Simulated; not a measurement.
# Calculated records

```yaml
crystal:
  lattice:
    - [14.2945612, 0.0, 0.0]
    - [0.0, 5.7458068, 0.0]
    - [0.0, 0.0, 5.0626525]
  atoms:
    - { symbol: Mg, position: [0.0, 0.83564898, 0.75] }
    - { symbol: Mg, position: [0.5, 0.66435102, 0.25] }
    - { symbol: Mg, position: [0.0, 0.16435102, 0.25] }
    - { symbol: Mg, position: [0.5, 0.33564898, 0.75] }
    - { symbol: Nb, position: [0.34072816, 0.81520547, 0.75163364] }
    - { symbol: Nb, position: [0.15927184, 0.68479453, 0.25163364] }
    - { symbol: Nb, position: [0.65927184, 0.81520547, 0.74836636] }
    - { symbol: Nb, position: [0.84072816, 0.68479453, 0.24836636] }
    - { symbol: Nb, position: [0.15927184, 0.31520547, 0.75163364] }
    - { symbol: Nb, position: [0.34072816, 0.18479453, 0.25163364] }
    - { symbol: Nb, position: [0.84072816, 0.31520547, 0.74836636] }
    - { symbol: Nb, position: [0.65927184, 0.18479453, 0.24836636] }
    - { symbol: O, position: [0.75577446, 0.37679776, 0.42045537] }
    - { symbol: O, position: [0.74422554, 0.12320224, 0.92045537] }
    - { symbol: O, position: [0.24422554, 0.37679776, 0.07954463] }
    - { symbol: O, position: [0.25577446, 0.12320224, 0.57954463] }
    - { symbol: O, position: [0.24422554, 0.62320224, 0.57954463] }
    - { symbol: O, position: [0.25577446, 0.87679776, 0.07954463] }
    - { symbol: O, position: [0.75577446, 0.62320224, 0.92045537] }
    - { symbol: O, position: [0.74422554, 0.87679776, 0.42045537] }
    - { symbol: O, position: [0.5785535, 0.38669192, 0.08790836] }
    - { symbol: O, position: [0.9214465, 0.11330808, 0.58790836] }
    - { symbol: O, position: [0.4214465, 0.38669192, 0.41209164] }
    - { symbol: O, position: [0.0785535, 0.11330808, 0.91209164] }
    - { symbol: O, position: [0.90504705, 0.60608846, 0.57338983] }
    - { symbol: O, position: [0.59495295, 0.89391154, 0.07338983] }
    - { symbol: O, position: [0.09495295, 0.60608846, 0.92661017] }
    - { symbol: O, position: [0.40504705, 0.89391154, 0.42661017] }
    - { symbol: O, position: [0.09495295, 0.39391154, 0.42661017] }
    - { symbol: O, position: [0.40504705, 0.10608846, 0.92661017] }
    - { symbol: O, position: [0.90504705, 0.39391154, 0.07338983] }
    - { symbol: O, position: [0.59495295, 0.10608846, 0.57338983] }
    - { symbol: O, position: [0.9214465, 0.88669192, 0.08790836] }
    - { symbol: O, position: [0.5785535, 0.61330808, 0.58790836] }
    - { symbol: O, position: [0.0785535, 0.88669192, 0.41209164] }
    - { symbol: O, position: [0.4214465, 0.61330808, 0.91209164] }
basis:
  ecutwfc: 500
  xc_grid: 2
hamiltonian:
  xc: r2scan
  pseudopotentials: { kind: paw, paw: { folder: soft_1 } }
kpoints:
  mp_grid: { grid: [2, 5, 5] }
scf:
  occupations: { method: fermi_dirac, width: 0.01 }
  max_iter: 150
output:
  forces: true
  stress: true
relax:
  f_tol: 0.01
  max_steps: 60
  cell: {}
checkpoint:
  write: "../r2scan.run"
  compress: false
  write_wavefunctions: false
  write_every: 100000
# title: MgNb2O6 (Pbcn) as a reference phase
# method: plane-wave PAW DFT, r2SCAN; relaxation of a reference phase for chemical potentials; PAW set soft_1
# program: unnamed code
# settings: cutoff 500 eV, 2×5×5 k-mesh, smearing width 0.01 eV, PAW set soft 1
# cost: 1 run, 5.1 min in all on 4 threads of Arm Neoverse V1, shared host (the runs of this entry)
# formation energy from Mg (hcp), Nb (bcc) and O (O2 molecule): -2.988 eV/atom
# volume per atom, start and end: 11.55 and 11.36 Å³
# cell vectors at the end, lengths: 14.221, 5.718, 5.029 Å
```

Measured cost of this study's runs, whether or not they are used above (cutoff 500 eV), all on 2 threads of Arm Neoverse V2, shared host:

| run | level | formula | atoms | k-mesh | wall time |
| --- | --- | --- | --- | --- | --- |
| cell relaxation | r2SCAN | Mg | 2 | 14×14×8 | 15 s |
| relaxation of atoms | r2SCAN, spin-polarised | O | 2 | 1×1×1 | 3.1 min |
| cell relaxation | r2SCAN | Nb | 1 | 16×16×16 | 7.3 s |

[Logs are printed without paths, hosts, clocks, repeated set-up lines and the standing remarks that a program may print on its own settings, such as how far it seeks lower states.]

[Hosts, paths, dates, database ids (printed as entryN), source tags and the programs' standing remarks are cut or masked in the printed files.]
